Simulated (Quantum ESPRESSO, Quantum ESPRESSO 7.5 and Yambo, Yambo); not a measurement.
## A GW chain in Yambo: PbI2 (P-3m1)

Aim: the G0W0 gap of PbI2 (P-3m1) on PBE, step by step.

Method: PBE and many-body steps on it, plane waves, in Quantum ESPRESSO 7.5 and Yambo 5.3.0.

### Step 1. Set-up

The structure is trigonal, space group P-3m1 (No. 164). Conventional cell: a = 4.555 Å, b = 4.555 Å, c = 6.977 Å, α = 90.00°, β = 90.00°, γ = 120.00°. Nearest to Pb lie 6 I at 3.21 Å. Nearest to I lie 3 Pb at 3.21 Å. Farther neighbours and most contacts between anions are not listed.

Coordinates:

```cif
data_structure
_symmetry_space_group_name_H-M 'P 1'
_symmetry_Int_Tables_number 1
_cell_length_a 4.5550
_cell_length_b 4.5550
_cell_length_c 6.9770
_cell_angle_alpha 90.000
_cell_angle_beta 90.000
_cell_angle_gamma 120.000
_cell_volume 125.36
loop_
_atom_site_label
_atom_site_type_symbol
_atom_site_fract_x
_atom_site_fract_y
_atom_site_fract_z
_atom_site_occupancy
Pb1 Pb 0.00000 0.00000 0.00000 1
I2 I 0.33333 0.66667 0.26500 1
I3 I 0.66667 0.33333 0.73500 1
```

The cell and positions come from the Crystallography Open Database and are kept as given unless a step says otherwise. Spin-orbit coupling is left out unless a step names it.

### Step 2. Ground state

This step: Quantum ESPRESSO 7.5; DFT, PBE, plane waves, norm-conserving pseudopotentials.

The ground-state density comes first.

File pw.in:

```
&control
  calculation = 'scf'
  prefix = 'x'
  outdir = 'o'
  pseudo_dir = 'pseudo'
/
&system
  ibrav = 0
  nat = 3
  ntyp = 2
  ecutwfc = 76.0
  nbnd = 41
  force_symmorphic = .true.
/
&electrons
  conv_thr = 1e-10
  electron_maxstep = 80
  mixing_beta = 0.5
/
ATOMIC_SPECIES
  Pb 207.2 Pb.upf
  I 126.9 I.upf
CELL_PARAMETERS angstrom
  4.5550000000 0.0000000000 0.0000000000
  -2.2775000000 3.9447457142 0.0000000000
  0.0000000000 0.0000000000 6.9770000000
ATOMIC_POSITIONS crystal
  Pb 0.0000000000 0.0000000000 0.0000000000
  I 0.3333333333 0.6666666667 0.2650000000
  I 0.6666666667 0.3333333333 0.7350000000
K_POINTS automatic
  6 6 4 0 0 0
```

Command:

```bash
OMP_NUM_THREADS=1 mpirun -n 4 pw.x -nk 4 -in pw.in > pw.out
```

What it wrote:

```text
Program PWSCF v.7.5 starts

     This program is part of the open-source Quantum ESPRESSO suite
     for quantum simulation of materials; please cite
         "P. Giannozzi et al., J. Phys.:Condens. Matter 21 395502 (2009);
         "P. Giannozzi et al., J. Phys.:Condens. Matter 29 465901 (2017);
         "P. Giannozzi et al., J. Chem. Phys. 152 154105 (2020);
     in publications or presentations arising from this work. More details at
     Message from routine setup:
     using ibrav=0 with symmetry is DISCOURAGED, use correct ibrav instead

     G-vector sticks info

     bravais-lattice index     =            0
     lattice parameter (alat)  =       8.6077  a.u.
     unit-cell volume          =     846.0046 (a.u.)^3
     number of atoms/cell      =            3
     number of atomic types    =            2
     number of electrons       =        72.00
     number of Kohn-Sham states=           41
     kinetic-energy cutoff     =      76.0000  Ry
     charge density cutoff     =     304.0000  Ry
     scf convergence threshold =      1.0E-10
     mixing beta               =       0.5000
     number of iterations used =            8  plain     mixing
     Exchange-correlation= PBE
                           (   1   4   3   4   0   0   0)

     celldm(1)=   8.607702  celldm(2)=   0.000000  celldm(3)=   0.000000
     celldm(4)=   0.000000  celldm(5)=   0.000000  celldm(6)=   0.000000

     crystal axes: (cart. coord. in units of alat)
               a(1) = (   1.000000   0.000000   0.000000 )
               a(2) = (  -0.500000   0.866025   0.000000 )
               a(3) = (   0.000000   0.000000   1.531723 )

     reciprocal axes: (cart. coord. in units 2 pi/alat)
               b(1) = (  1.000000  0.577350 -0.000000 )
               b(2) = (  0.000000  1.154701  0.000000 )
               b(3) = (  0.000000 -0.000000  0.652859 )
     Pseudo is Norm-conserving + core correction, Zval = 22.0
     Generated using ONCVPSP code by D. R. Hamann
     Using radial grid of 1692 points,  7 beta functions with:
     Pseudo is Norm-conserving + core correction, Zval = 25.0
     Generated using ONCVPSP code by D. R. Hamann
     Using radial grid of 1188 points,  8 beta functions with:
     Pb               22.00   207.20000     Pb( 1.00)
     I                25.00   126.90000     I ( 1.00)

     12 Sym. Ops., with inversion, found

   Cartesian axes

     site n.     atom                  positions (alat units)
         1        Pb     tau(   1) = (   0.0000000   0.0000000   0.0000000  )
         2        I      tau(   2) = (  -0.0000000   0.5773503   0.4059067  )
         3        I      tau(   3) = (   0.5000000   0.2886751   1.1258167  )

     number of k points=    24
                       cart. coord. in units 2pi/alat
        k(    1) = (   0.0000000   0.0000000   0.0000000), wk =   0.0138889
        k(    2) = (   0.0000000   0.0000000   0.1632148), wk =   0.0277778
        k(    3) = (   0.0000000   0.0000000  -0.3264297), wk =   0.0138889
        k(    4) = (   0.0000000   0.1924501   0.0000000), wk =   0.0833333
        k(    5) = (   0.0000000   0.1924501   0.1632148), wk =   0.0833333
        k(    6) = (   0.0000000   0.1924501  -0.3264297), wk =   0.0833333
        k(    7) = (   0.0000000   0.3849002   0.0000000), wk =   0.0833333
        k(    8) = (   0.0000000   0.3849002   0.1632148), wk =   0.0833333
        k(    9) = (   0.0000000   0.3849002  -0.3264297), wk =   0.0833333
        k(   10) = (   0.0000000  -0.5773503   0.0000000), wk =   0.0416667
     [... 12 further rows ...]
        k(   23) = (   0.0000000   0.3849002  -0.1632148), wk =   0.0833333
        k(   24) = (  -0.1666667   0.4811252  -0.1632148), wk =   0.1666667

     Dense  grid:    75703 G-vectors     FFT dimensions: (  48,  48,  75)

     Initial potential from superposition of free atoms

     starting charge      71.9977, renormalised to      72.0000
     Starting wfcs are   39 randomized atomic wfcs +    2 random wfcs

     per-process dynamical memory:    89.1 Mb

     Self-consistent Calculation

     iteration #  1     ecut=    76.00 Ry     beta= 0.50

     Threshold (ethr) on eigenvalues was too large:
     Diagonalizing with lowered threshold

     total energy              =   -1670.36624984 Ry
     estimated scf accuracy    <       0.05476175 Ry

     iteration #  2     ecut=    76.00 Ry     beta= 0.50

     total energy              =   -1670.37632818 Ry
     estimated scf accuracy    <       0.01730383 Ry

     iteration #  3     ecut=    76.00 Ry     beta= 0.50

     total energy              =   -1670.38030833 Ry
     estimated scf accuracy    <       0.00177203 Ry

     iteration #  4     ecut=    76.00 Ry     beta= 0.50

     total energy              =   -1670.38059802 Ry
     estimated scf accuracy    <       0.00011758 Ry

     iteration #  5     ecut=    76.00 Ry     beta= 0.50

     total energy              =   -1670.38061312 Ry
     estimated scf accuracy    <       0.00001085 Ry

     iteration #  6     ecut=    76.00 Ry     beta= 0.50

     total energy              =   -1670.38061520 Ry
     estimated scf accuracy    <       0.00000041 Ry

     iteration #  7     ecut=    76.00 Ry     beta= 0.50

     total energy              =   -1670.38061534 Ry
     estimated scf accuracy    <       0.00000009 Ry

     iteration #  8     ecut=    76.00 Ry     beta= 0.50

     total energy              =   -1670.38061537 Ry
     estimated scf accuracy    <          4.3E-09 Ry

     iteration #  9     ecut=    76.00 Ry     beta= 0.50

     total energy              =   -1670.38061537 Ry
     estimated scf accuracy    <          1.1E-09 Ry

     iteration # 10     ecut=    76.00 Ry     beta= 0.50

     End of self-consistent calculation

          k = 0.0000 0.0000 0.0000 (  9463 PWs)   bands (ev):

  -168.0786-168.0785-132.5121-114.9381-114.9380-114.9363-114.9363-114.9363
  -114.9363 -74.2017 -74.1993 -74.1993 -37.3416 -37.3416 -37.3338 -37.3299
   -37.3299 -37.3241 -37.3241 -37.3240 -37.3240 -37.3223  -9.6075  -9.6075
    -9.5930  -9.5852  -9.5852  -5.7207  -4.9765  -0.3858   5.3592   5.4891
     5.4891   5.5794   5.5794   5.8011   8.9823   9.8799   9.8799  12.9263
    14.0297

          k = 0.0000 0.0000 0.1632 (  9415 PWs)   bands (ev):

  -168.0785-168.0785-132.5121-114.9381-114.9379-114.9362-114.9362-114.9362
  -114.9362 -74.2017 -74.1993 -74.1993 -37.3345 -37.3345 -37.3238 -37.3225
   -37.3225 -37.3206 -37.3206 -37.3159 -37.3159 -37.3094  -9.6075  -9.6075
    -9.5930  -9.5852  -9.5852  -5.6532  -5.0747  -0.2900   4.8909   5.4000
     5.4000   5.6897   5.6897   6.2481   8.8619   9.7855   9.7855  13.0511
    13.8558

          k = 0.0000 0.0000-0.3264 (  9468 PWs)   bands (ev):

  -168.0786-168.0785-132.5121-114.9381-114.9380-114.9363-114.9363-114.9362
  -114.9362 -74.2017 -74.1993 -74.1993 -37.3373 -37.3373 -37.3341 -37.3328
   -37.3271 -37.3271 -37.3270 -37.3270 -37.3229 -37.3229  -9.6075  -9.6075
    -9.5930  -9.5852  -9.5852  -5.5537  -5.2046  -0.1917   4.6097   5.3544
     5.3544   5.7571   5.7571   6.5136   8.7378   9.6950   9.6950  12.9550
    13.8827

          k = 0.0000 0.1925 0.0000 (  9437 PWs)   bands (ev):

     [... further k-points ...]

     highest occupied, lowest unoccupied level (ev):     6.5136    8.7378

!    total energy              =   -1670.38061537 Ry
     estimated scf accuracy    <          7.2E-11 Ry

     The total energy is the sum of the following terms:
     one-electron contribution =   -1341.17836698 Ry
     hartree contribution      =     625.75253156 Ry
     xc contribution           =    -226.58692143 Ry
     ewald contribution        =    -728.36785852 Ry

     convergence has been achieved in  10 iterations

     XML data file, charge density, pseudopotentials, collected wavefunctions

=------------------------------------------------------------------------------=
   JOB DONE.
=------------------------------------------------------------------------------=
```

Wall time 35 s (4 MPI ranks of Arm Neoverse V2, shared host); peak memory 0.6 GiB.

Numbers from this step:

- total energy: -22726.6861 eV
- gap: 2.224 eV
- k of the valence top: 0, 0, -0.5
- k of the conduction bottom: 0, 0, -0.5
- least direct gap: 2.224 eV

The gap is direct, at (0.000, 0.000, -0.500).

### Step 3. Bands along the symmetry lines

Levels along a band path, at the cheap level, show where the edges lie and whether the meshes to come will hold them.

File pw.in:

```
&control
  calculation = 'bands'
  prefix = 'x'
  outdir = 'o'
  pseudo_dir = 'pseudo'
/
&system
  ibrav = 0
  nat = 3
  ntyp = 2
  ecutwfc = 76.0
  nbnd = 42
  force_symmorphic = .true.
/
&electrons
  conv_thr = 1e-9
  electron_maxstep = 80
  diago_full_acc = .true.
  diago_thr_init = 5e-6
/
ATOMIC_SPECIES
  Pb 207.2 Pb.upf
  I 126.9 I.upf
CELL_PARAMETERS angstrom
  4.5550000000 0.0000000000 0.0000000000
  -2.2775000000 3.9447457142 0.0000000000
  0.0000000000 0.0000000000 6.9770000000
ATOMIC_POSITIONS crystal
  Pb 0.0000000000 0.0000000000 0.0000000000
  I 0.3333333333 0.6666666667 0.2650000000
  I 0.6666666667 0.3333333333 0.7350000000
K_POINTS crystal
  75
  0.00000000 0.00000000 0.00000000 1
  0.06250000 0.00000000 0.00000000 1
  0.12500000 0.00000000 0.00000000 1
  0.18750000 0.00000000 0.00000000 1
  0.25000000 0.00000000 0.00000000 1
  0.31250000 0.00000000 0.00000000 1
  0.37500000 0.00000000 0.00000000 1
  0.43750000 0.00000000 0.00000000 1
  0.50000000 0.00000000 0.00000000 1
  0.47916667 0.04166667 0.00000000 1
  0.45833333 0.08333333 0.00000000 1
  0.43750000 0.12500000 0.00000000 1
  0.41666666 0.16666666 0.00000000 1
  0.39583333 0.20833333 0.00000000 1
  0.37500000 0.25000000 0.00000000 1
  0.35416666 0.29166666 0.00000000 1
  0.33333333 0.33333333 0.00000000 1
  0.29166666 0.29166666 0.00000000 1
  0.25000000 0.25000000 0.00000000 1
  0.20833333 0.20833333 0.00000000 1
  0.16666666 0.16666666 0.00000000 1
  0.12500000 0.12500000 0.00000000 1
  0.08333333 0.08333333 0.00000000 1
  0.04166667 0.04166667 0.00000000 1
  0.00000000 0.00000000 0.00000000 1
  0.00000000 0.00000000 0.06250000 1
  0.00000000 0.00000000 0.12500000 1
  0.00000000 0.00000000 0.18750000 1
  0.00000000 0.00000000 0.25000000 1
  0.00000000 0.00000000 0.31250000 1
  0.00000000 0.00000000 0.37500000 1
  0.00000000 0.00000000 0.43750000 1
  0.00000000 0.00000000 0.50000000 1
  0.06250000 0.00000000 0.50000000 1
  0.12500000 0.00000000 0.50000000 1
  0.18750000 0.00000000 0.50000000 1
  0.25000000 0.00000000 0.50000000 1
  0.31250000 0.00000000 0.50000000 1
  0.37500000 0.00000000 0.50000000 1
  0.43750000 0.00000000 0.50000000 1
  0.50000000 0.00000000 0.50000000 1
  0.47916667 0.04166667 0.50000000 1
  0.45833333 0.08333333 0.50000000 1
  0.43750000 0.12500000 0.50000000 1
  0.41666666 0.16666666 0.50000000 1
  0.39583333 0.20833333 0.50000000 1
  0.37500000 0.25000000 0.50000000 1
  0.35416666 0.29166666 0.50000000 1
  0.33333333 0.33333333 0.50000000 1
  0.29166666 0.29166666 0.50000000 1
  0.25000000 0.25000000 0.50000000 1
  0.20833333 0.20833333 0.50000000 1
  0.16666666 0.16666666 0.50000000 1
  0.12500000 0.12500000 0.50000000 1
  0.08333333 0.08333333 0.50000000 1
  0.04166667 0.04166667 0.50000000 1
  0.00000000 0.00000000 0.50000000 1
  0.50000000 0.00000000 0.50000000 1
  0.50000000 0.00000000 0.43750000 1
  0.50000000 0.00000000 0.37500000 1
  0.50000000 0.00000000 0.31250000 1
  0.50000000 0.00000000 0.25000000 1
  0.50000000 0.00000000 0.18750000 1
  0.50000000 0.00000000 0.12500000 1
  0.50000000 0.00000000 0.06250000 1
  0.50000000 -0.00000000 0.00000000 1
  0.33333333 0.33333333 0.50000000 1
  0.33333333 0.33333333 0.43750000 1
  0.33333333 0.33333333 0.37500000 1
  0.33333333 0.33333333 0.31250000 1
  0.33333333 0.33333333 0.25000000 1
  0.33333333 0.33333333 0.18750000 1
  0.33333333 0.33333333 0.12500000 1
  0.33333333 0.33333333 0.06250000 1
  0.33333333 0.33333333 0.00000000 1
```

What it wrote:

```text
[banner, memory and clock lines left out]
Program PWSCF v.7.5 starts

     Atomic positions and unit cell read from directory:
     o/x.save/

     Message from routine setup:
     using ibrav=0 with symmetry is DISCOURAGED, use correct ibrav instead

     G-vector sticks info

     bravais-lattice index     =            0
     lattice parameter (alat)  =       8.6077  a.u.
     unit-cell volume          =     846.0046 (a.u.)^3
     number of atoms/cell      =            3
     number of atomic types    =            2
     number of electrons       =        72.00
     number of Kohn-Sham states=           42
     kinetic-energy cutoff     =      76.0000  Ry
     charge density cutoff     =     304.0000  Ry
     Exchange-correlation= PBE
                           (   1   4   3   4   0   0   0)

     celldm(1)=   8.607702  celldm(2)=   0.000000  celldm(3)=   0.000000
     celldm(4)=   0.000000  celldm(5)=   0.000000  celldm(6)=   0.000000

     crystal axes: (cart. coord. in units of alat)
               a(1) = (   1.000000   0.000000   0.000000 )
               a(2) = (  -0.500000   0.866025   0.000000 )
               a(3) = (   0.000000   0.000000   1.531723 )

     reciprocal axes: (cart. coord. in units 2 pi/alat)
               b(1) = (  1.000000  0.577350 -0.000000 )
               b(2) = (  0.000000  1.154701  0.000000 )
               b(3) = (  0.000000 -0.000000  0.652859 )
     Pseudo is Norm-conserving + core correction, Zval = 22.0
     Generated using ONCVPSP code by D. R. Hamann
     Using radial grid of 1692 points,  7 beta functions with:
     Pseudo is Norm-conserving + core correction, Zval = 25.0
     Generated using ONCVPSP code by D. R. Hamann
     Using radial grid of 1188 points,  8 beta functions with:
     Pb               22.00   207.20000     Pb( 1.00)
     I                25.00   126.90000     I ( 1.00)

     12 Sym. Ops., with inversion, found

   Cartesian axes

     site n.     atom                  positions (alat units)
         1        Pb     tau(   1) = (   0.0000000   0.0000000   0.0000000  )
         2        I      tau(   2) = (  -0.0000000   0.5773503   0.4059067  )
         3        I      tau(   3) = (   0.5000000   0.2886751   1.1258167  )

     number of k points=    75
                       cart. coord. in units 2pi/alat
        k(    1) = (   0.0000000   0.0000000   0.0000000), wk =   0.0266667
        k(    2) = (   0.0625000   0.0360844   0.0000000), wk =   0.0266667
        k(    3) = (   0.1250000   0.0721688   0.0000000), wk =   0.0266667
[...]
[... 63 further rows ...]
        k(   74) = (   0.3333333   0.5773503   0.0408037), wk =   0.0266667
        k(   75) = (   0.3333333   0.5773503   0.0000000), wk =   0.0266667

     Dense  grid:    75703 G-vectors     FFT dimensions: (  48,  48,  75)

     The potential is recalculated from file :
     o/x.save/charge-density

     Starting wfcs are   39 randomized atomic wfcs +    3 random wfcs

     Band Structure Calculation

     End of band structure calculation

          k = 0.0000 0.0000 0.0000 (  9463 PWs)   bands (ev):

  -168.0786-168.0785-132.5121-114.9381-114.9380-114.9363-114.9363-114.9362
  -114.9362 -74.2017 -74.1993 -74.1993 -37.3416 -37.3416 -37.3338 -37.3299
   -37.3299 -37.3241 -37.3241 -37.3240 -37.3240 -37.3223  -9.6075  -9.6075
    -9.5930  -9.5851  -9.5851  -5.7207  -4.9765  -0.3858   5.3592   5.4891
[...]
14.0297  14.3924

          k = 0.0625 0.0361 0.0000 (  9447 PWs)   bands (ev):

  -168.0785-168.0785-132.5121-114.9381-114.9380-114.9362-114.9362-114.9362
[...]
13.8231  13.9960

          k = 0.1250 0.0722 0.0000 (  9447 PWs)   bands (ev):

  -168.0785-168.0785-132.5121-114.9381-114.9379-114.9363-114.9363-114.9362
[...]
13.5986  13.8341

[...]
k = 0.3333 0.5774 0.0408 (  9498 PWs)   bands (ev):

  -168.0786-168.0786-132.5121-114.9380-114.9380-114.9363-114.9363-114.9363
[...]
13.7290  13.7290

          k = 0.3333 0.5774 0.0000 (  9492 PWs)   bands (ev):

  -168.0786-168.0786-132.5121-114.9380-114.9380-114.9363-114.9363-114.9363
[...]
-9.5819  -9.5819  -9.5796  -4.9003  -4.9003  -0.9865   3.9904   3.9904
     4.1929   4.8950   4.8950   5.8202  10.8289  10.8289  11.1086  12.9528
    13.7088  13.7088

     XML data file, pseudopotentials, collected wavefunctions
```

Run time: 24 s. Hardware: 4 MPI ranks; peak memory 0.42 GiB.

This step gave:

- gap: 2.224 eV
- k of the valence top: 0, 0, 0.5
- k of the conduction bottom: 0, 0, 0.5
- least direct gap: 2.224 eV

The gap is 2.224 eV, as in the run before at this level.

Electronic bands along the path, in eV, zero at the top of the highest filled band:

| point | band 33 | band 34 | band 35 | band 36 | band 37 | band 38 | band 39 | band 40 |
| --- | --- | --- | --- | --- | --- | --- | --- | --- |
| Γ | -1.02 | -0.93 | -0.93 | -0.71 | 2.47 | 3.37 | 3.37 | 6.41 |
| halfway | -1.71 | -0.76 | -0.73 | -0.23 | 2.84 | 3.64 | 3.75 | 5.87 |
| M | -2.09 | -1.57 | -0.78 | -0.38 | 2.88 | 3.71 | 4.75 | 5.10 |
| halfway | -2.30 | -1.50 | -1.30 | -0.50 | 3.61 | 3.97 | 4.69 | 5.57 |
| K | -2.32 | -1.62 | -1.62 | -0.69 | 4.32 | 4.32 | 4.59 | 6.44 |
| halfway | -1.38 | -1.31 | -0.73 | -0.27 | 3.34 | 3.53 | 3.86 | 6.16 |
| Γ | -1.02 | -0.93 | -0.93 | -0.71 | 2.47 | 3.37 | 3.37 | 6.41 |
| halfway | -1.11 | -0.82 | -0.82 | -0.27 | 2.35 | 3.27 | 3.27 | 6.54 |
| A | -1.16 | -0.76 | -0.76 | 0.00 | 2.22 | 3.18 | 3.18 | 6.44 |
| halfway | -1.55 | -1.35 | -0.97 | -0.44 | 3.16 | 3.78 | 4.02 | 6.09 |
| L | -1.73 | -1.34 | -1.14 | -0.66 | 3.25 | 3.76 | 4.16 | 5.83 |
| halfway | -2.20 | -0.93 | -0.85 | -0.39 | 3.38 | 3.69 | 3.98 | 6.37 |
| H | -2.67 | -0.77 | -0.77 | -0.09 | 3.38 | 3.38 | 4.18 | 7.08 |
| halfway | -1.77 | -1.18 | -1.07 | -0.21 | 3.18 | 3.89 | 4.06 | 6.18 |
| A | -1.16 | -0.76 | -0.76 | 0.00 | 2.22 | 3.18 | 3.18 | 6.44 |
| jump to L | -1.73 | -1.34 | -1.14 | -0.66 | 3.25 | 3.76 | 4.16 | 5.83 |
| halfway | -2.00 | -1.13 | -0.95 | -0.74 | 3.11 | 3.93 | 4.18 | 5.45 |
| M | -2.09 | -1.57 | -0.78 | -0.38 | 2.88 | 3.71 | 4.75 | 5.10 |
| jump to H | -2.67 | -0.77 | -0.77 | -0.09 | 3.38 | 3.38 | 4.18 | 7.08 |
| halfway | -2.52 | -1.16 | -1.16 | -0.38 | 3.84 | 3.84 | 4.39 | 6.67 |
| K | -2.32 | -1.62 | -1.62 | -0.69 | 4.32 | 4.32 | 4.59 | 6.44 |

(Part 1 of 3 ends here.)

[Paths, hosts, dates, memory and timing lines, banners, echoed tables and standing remarks are left out of the program output.]

[Logs are printed without paths, hosts, clocks, repeated set-up lines and the standing remarks that a program may print on its own settings, such as how far it seeks lower states.]

[Runs of the session that timed out or met a known fault of the program may be left out.]

[Hosts, paths, dates, database ids (printed as entryN), source tags and the programs' standing remarks are cut or masked in the printed files.]
